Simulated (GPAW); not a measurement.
## Bands by layer and vacuum level of trilayer T-ZrS2

How far below the vacuum do the levels of trilayer T-ZrS2 lie, and where along the normal do they sit?

Method: DFT, PBEsol, PAW datasets of GPAW, plane waves, scalar-relativistic, in GPAW 26.7.0.

### 1. Set-up

It takes space group P-3m1 (No. 164, trigonal). The conventional cell has a = 3.630 Å, b = 3.630 Å, c = 5.850 Å, α = 90.00°, β = 90.00°, γ = 120.00°. Nearest to Zr lie 6 S at 2.55 Å. Nearest to S lie 3 Zr at 2.55 Å. Farther neighbours and most contacts between anions are not listed.

As a file:

```xyz
3
Lattice="3.6300 0.0000 0.0000 -1.8150 3.1437 0.0000 0.0000 0.0000 5.8500" Properties=species:S:1:pos:R:3 pbc="T T T"
Zr    0.0000    0.0000    0.0000
S     1.8150    1.0479    4.3922
S     0.0000    2.0958    1.4578
```

### 2. The crystal that the slab is cut from

The crystal itself, as given and without relaxation, is the reference for what the surface changes.

run.py reads:

```python
import json
import numpy as np
from ase import Atoms
from ase.parallel import paropen
from gpaw import GPAW, PW, FermiDirac, Mixer, MixerDif, setup_paths

setup_paths.insert(0, '.')
atoms = Atoms(['Zr', 'S', 'S'],
              cell=[[3.629999, 0.0, 0.0], [-1.815, 3.143671, 0.0], [0.0, 0.0, 5.85]],
              scaled_positions=[[0.0, 0.0, 0.0], [0.666667, 0.333333, 0.7508], [0.333333, 0.666667, 0.2492]],
              pbc=(True, True, True))
params = dict(mode=PW(420),
              xc='PBEsol',
              kpts={'size': (6, 6, 4), 'gamma': True},
              occupations=FermiDirac(0.02),
              nbands=-4,
              maxiter=200,
              txt='gs.txt')
atoms.calc = calc = GPAW(**params)
atoms.get_potential_energy()
ef = calc.get_fermi_level()
nk, ns = len(calc.get_ibz_k_points()), calc.get_number_of_spins()
out = dict(free=atoms.get_potential_energy(force_consistent=True), ef=ef, nel=calc.get_number_of_electrons(), cell=atoms.cell[:], frac=atoms.get_scaled_positions(wrap=False),
           eig=[[calc.get_eigenvalues(k, s) for k in range(nk)] for s in range(ns)], forces=atoms.get_forces(apply_constraint=False))
with paropen('out.json', 'w') as f:
    json.dump(out, f, default=lambda a: a.tolist())
```

Started as:

```
gpaw-setup -f PBEsol Zr > setup.log
gpaw-setup -f PBEsol S > setup.log
OMP_NUM_THREADS=1 mpirun -n 4 gpaw python run.py > run.log
```

Numbers of over 12 decimals in the logs are rounded to 6 here.

What it wrote:

```text
__  _  _
 | _ |_)|_||  |
 |__||  | ||/\| - 26.7.0

units:  Angstrom and eV
cores:  4
OpenMP: True

Versions:

Paths:

Git-hashes:

OMP_NUM_THREADS: 1

Environment variables:
  GPAW_CPUPY:          False
  GPAW_DEBUG:          False
  GPAW_MPI_BACKEND:    cgpaw
  GPAW_MPI_OPTIONS:    None
  GPAW_NO_C_EXTENSION: False
  GPAW_NO_GPU_MPI:     False
  GPAW_TRACE:          False
  GPAW_USE_GPUS:       False

Input parameters:
  mode=PW(ecut=420.0),
  kpts=MonkhorstPack(size=(6, 6, 4), gamma=True),
  maxiter=200,
  nbands=-4,
  occupations=Occupations(name='fermi-dirac', width=0.02, fixmagmom=False),
  xc=XC(name='PBEsol')

Diagonalizing LCAO Hamiltonian
Converting LCAO to pw mode

            S

         S

       Zr

Atoms  # Å, Bohr magnetons
|   | symbol |         x |        y |        z |    initial magnetic moments |
|---|--------|-----------|----------|----------|-----------------------------|
| 0 |     Zr |  0.000000 | 0.000000 | 0.000000 | ( 0.0000,  0.0000,  0.0000) |
| 1 |      S |  1.815001 | 1.047889 | 4.392180 | ( 0.0000,  0.0000,  0.0000) |
| 2 |      S | -0.000002 | 2.095782 | 1.457820 | ( 0.0000,  0.0000,  0.0000) |

Unit cell  # Å
| periodic |         x |        y |        z |  lengths |     angles |
|----------|-----------|----------|----------|----------|------------|
|      yes |  3.629999 | 0.000000 | 0.000000 | 3.629999 |  90.000000 |
|      yes | -1.815000 | 3.143671 | 0.000000 | 3.629999 |  90.000000 |
|      yes |  0.000000 | 0.000000 | 5.850000 | 5.850000 | 120.000010 |

Number of symmetries: 2
Symmetry operations  # r_c * U_cc + t_c -> r_c
|   | kind |            matrix            |
|---|------|------------------------------|
| 0 |  E   |  1, 0, 0,  0, 1, 0,  0, 0, 1 |
| 1 |  i   | -1, 0, 0,  0,-1, 0,  0, 0,-1 |

BZ-sampling:
  Number of BZ points: 144
  Number of IBZ points: 76

  Monkhorst-Pack size: [6, 6, 4]
  Monkhorst-Pack shift: [0.083333, 0.083333, 0.125]

K-points  # in reciprocal-cell coordinates
|     |                                coordinates |     weight |
|-----|--------------------------------------------|------------|
|   0 | (  0.00000000,   0.00000000,   0.00000000) | 0.00694444 |
|   1 | (  0.00000000,   0.00000000,   0.25000000) | 0.01388889 |
|   2 | (  0.00000000,   0.00000000,   0.50000000) | 0.00694444 |
|   3 | (  0.00000000,   0.16666667,  -0.25000000) | 0.01388889 |
|   4 | (  0.00000000,   0.16666667,   0.00000000) | 0.01388889 |
|   5 | (  0.00000000,   0.16666667,   0.25000000) | 0.01388889 |
|   6 | (  0.00000000,   0.16666667,   0.50000000) | 0.01388889 |
|   7 | (  0.00000000,   0.33333333,  -0.25000000) | 0.01388889 |
|   8 | (  0.00000000,   0.33333333,   0.00000000) | 0.01388889 |
|   9 | (  0.00000000,   0.33333333,   0.25000000) | 0.01388889 |
| ... |                                            |            |
|  75 | (  0.50000000,   0.50000000,   0.50000000) | 0.00694444 |

Plane wave coefficients: 1323
Cutoff: 420.0 eV

Spin-components: 1 (collinear spins)
Bands:           16
Projectors:      16
Spin-degeneracy: 2
Datatype:        complex128

  Storage: CPU
  Wave functions: 25_351_168 bytes (6_337_792 per core)
  Projectors: 36_442_304 bytes (9_110_576 per core)

Parallelization:
  kpt:    4
  domain: 1
  band:   1

Density:
  Valence electrons: 24.0
  Components: 1
  Grid points: [18 18 28]
  Charge: 0.0  # |e|

Potential:
  Grid points: [18 18 28]

species:
  Zr:
    name:    Zirconium
    Z:       40.0
    valence: 12
    core:    28
    charge:  0.0  # [|e|]
    compensation charges:
      type: gauss
      rc: 0.40  # [Å]
      lmax: 2
    cutoffs:
      filter: 2.39  # [Å]
      core: 1.59  # [Å]
    projectors
    | kind |    occ | energy [eV] | rcut [Å] |
    |------|--------|-------------|----------|
    |   4s |  2.000 |     -54.429 |    1.323 |
    |   5s |  2.000 |      -4.463 |    1.323 |
    |   4p |  6.000 |     -32.434 |    1.334 |
    |   5p |  0.000 |      -1.454 |    1.334 |
    |   4d |  2.000 |      -3.613 |    1.244 |
    |    d |        |      23.598 |    1.244 |

    Using partial waves for Zr as LCAO basis

  S:
    name:    Sulfur
    Z:       16.0
    valence: 6
    core:    10
    charge:  0.0  # [|e|]
    compensation charges:
      type: gauss
      rc: 0.24  # [Å]
      lmax: 2
    cutoffs:
      filter: 1.77  # [Å]
      core: 1.66  # [Å]
    projectors
    | kind |    occ | energy [eV] | rcut [Å] |
    |------|--------|-------------|----------|
    |   3s |  2.000 |     -17.192 |    0.974 |
    |   3p |  4.000 |      -6.978 |    0.979 |
    |    s |        |      10.020 |    0.974 |
    |    p |        |      20.234 |    0.979 |
    |    d |        |       0.000 |    0.900 |

    Using partial waves for S as LCAO basis

Reference energy: -119518.249540  # eV

eigensolver:
  PPCG
  Converge bands: occupied
  niter=2

density mixing:
  MSR1-Mixer
  Pratt-step length: 0.05
  Maximum mixing coefficient: 0.75
  Old densities: 10
  SVD Regularization: 0.005
  Good broyden scale: 1.0
  Trust region scale: 1.0
  Backstep threshold: 4.0
  History deletion threshold: 6.0
  Fourier metric: weight=20.0, sigma=0.015

occupation numbers:
  Fermi-Dirac:
    width: 0.0200  # eV

poisson solver:
  ecut: 3360.0  # eV

xc functional:
  name: PBEsol with 2 nearest neighbor stencil

Initialization done in: 1.622 s

convergence criteria:
- Maximum [total energy] change in last 3 cyles: 0.0005 eV / valence electron
- Maximum integral of absolute [dens]ity change: 0.0001 electrons / valence electron
- Maximum integral of absolute [eigenst]ate change: 4e-08 eV^2 / valence electron
maximum number of iterations: 200

SCF iterations
|iter     |     time |      energy | eigst |  dens |
|---------|----------|-------------|-------|-------|
|iter:   1|       0s |  -22.012555 | +0.33 |       |
|iter:   2|       0s |  -21.888738 | -1.35 | -1.06 |
|iter:   3|       1s |  -21.403785 | -0.84 | -1.11 |
|iter:   4|       1s |  -21.353591 | -1.45 | -1.52 |
|iter:   5|       2s |  -21.344058 | -2.47 | -1.79 |
|iter:   6|       2s |  -21.343660c| -3.53 | -2.06 |
|iter:   7|       3s |  -21.343659c| -4.43 | -3.17 |
|iter:   8|       3s |  -21.343660c| -5.69 | -3.66 |
|iter:   9|       4s |  -21.343660c| -7.06 | -4.35c|
|iter:  10|       4s |  -21.343660c| -7.81c| -5.06c|

Converged in 10 steps
SCF loop duration: 5.108 s (0.511 s/step)
Energy contributions relative to reference atoms: (reference = -119518.249540)

Energy contributions:
  Kinetic:          17.911968
  Coulomb:         -21.123069
  Zero:              0.273395
  External:          0.000000
  Xc:              -18.405954
  Entropy:          -0.000000
  Spinorbit:         0.000000
  ----------------------------
  Free energy:     -21.343660
  Extrapolated:    -21.343660

dipole moment: (-6.632129, -11.487186, -21.376295)  # |e|*Ang

Fermi level: 5.631
Eigenvalues  # (at kpt = [0.000, 0.000, 0.000])
| band index |      eig [eV] | occ [0-2] |
|------------|---------------|-----------|
|          0 |       -43.592 |     2.000 |
|        ... |               |           |
|          4 |        -7.560 |     2.000 |
|          5 |        -5.996 |     2.000 |
|          6 |         0.637 |     2.000 |
|          7 |         2.445 |     2.000 |
|          8 |         2.445 |     2.000 |
|          9 |         5.187 |     2.000 |
|         10 |         5.187 |     2.000 |
|         11 |         5.280 |     2.000 |
|         12 |         6.765 |     0.000 |
|         13 |         6.765 |     0.000 |
|         14 |         7.465 |     0.000 |
|         15 |        10.132 |     0.000 |

Gap: 0.727 eV
Transition (v -> c):
  (s=0, k=0, n=11, [0.00, 0.00, 0.00]) -> (s=0, k=75, n=12, [0.50, 0.50, 0.50])
Direct/indirect transitions are different
Direct gap: 1.485 eV
Transition at: (s=0, k=0, n=11, [0.00, 0.00, 0.00])

Forces  # eV/Ang
|        x |        y |        z |
|----------|----------|----------|
|  0.00000 |  0.00000 |  0.00000 |  # Zr   0
| -0.00001 | -0.00001 |  0.11044 |  # S    1
|  0.00001 |  0.00001 | -0.11044 |  # S    2

Force computation time: 0.047  # s
```

Wall time 8.4 s (4 MPI ranks of Intel Xeon Platinum 8488C (Sapphire Rapids), shared host).

A gap read on the k-mesh alone can miss the band edges.

Numbers from this step:

* free energy: -21.34 eV
* Fermi energy: 5.631 eV
* gap on the k-mesh: 0.7266 eV

At this level the gap is 0.73 eV on the k-mesh of the self-consistent run, which can miss the band edges.

(Continued in part 2 of 4.)

[Logs are printed without paths, hosts, clocks, repeated set-up lines and the standing remarks that a program may print on its own settings, such as how far it seeks lower states.]

[Hosts, paths, dates, database ids (printed as entryN), source tags and the programs' standing remarks are cut or masked in the printed files.]

[Maps of the electrostatic potential energy from the unnamed code leave out the sawtooth potential of an applied field or a dipole correction, so their vacuum need not be flat; work functions include it.]
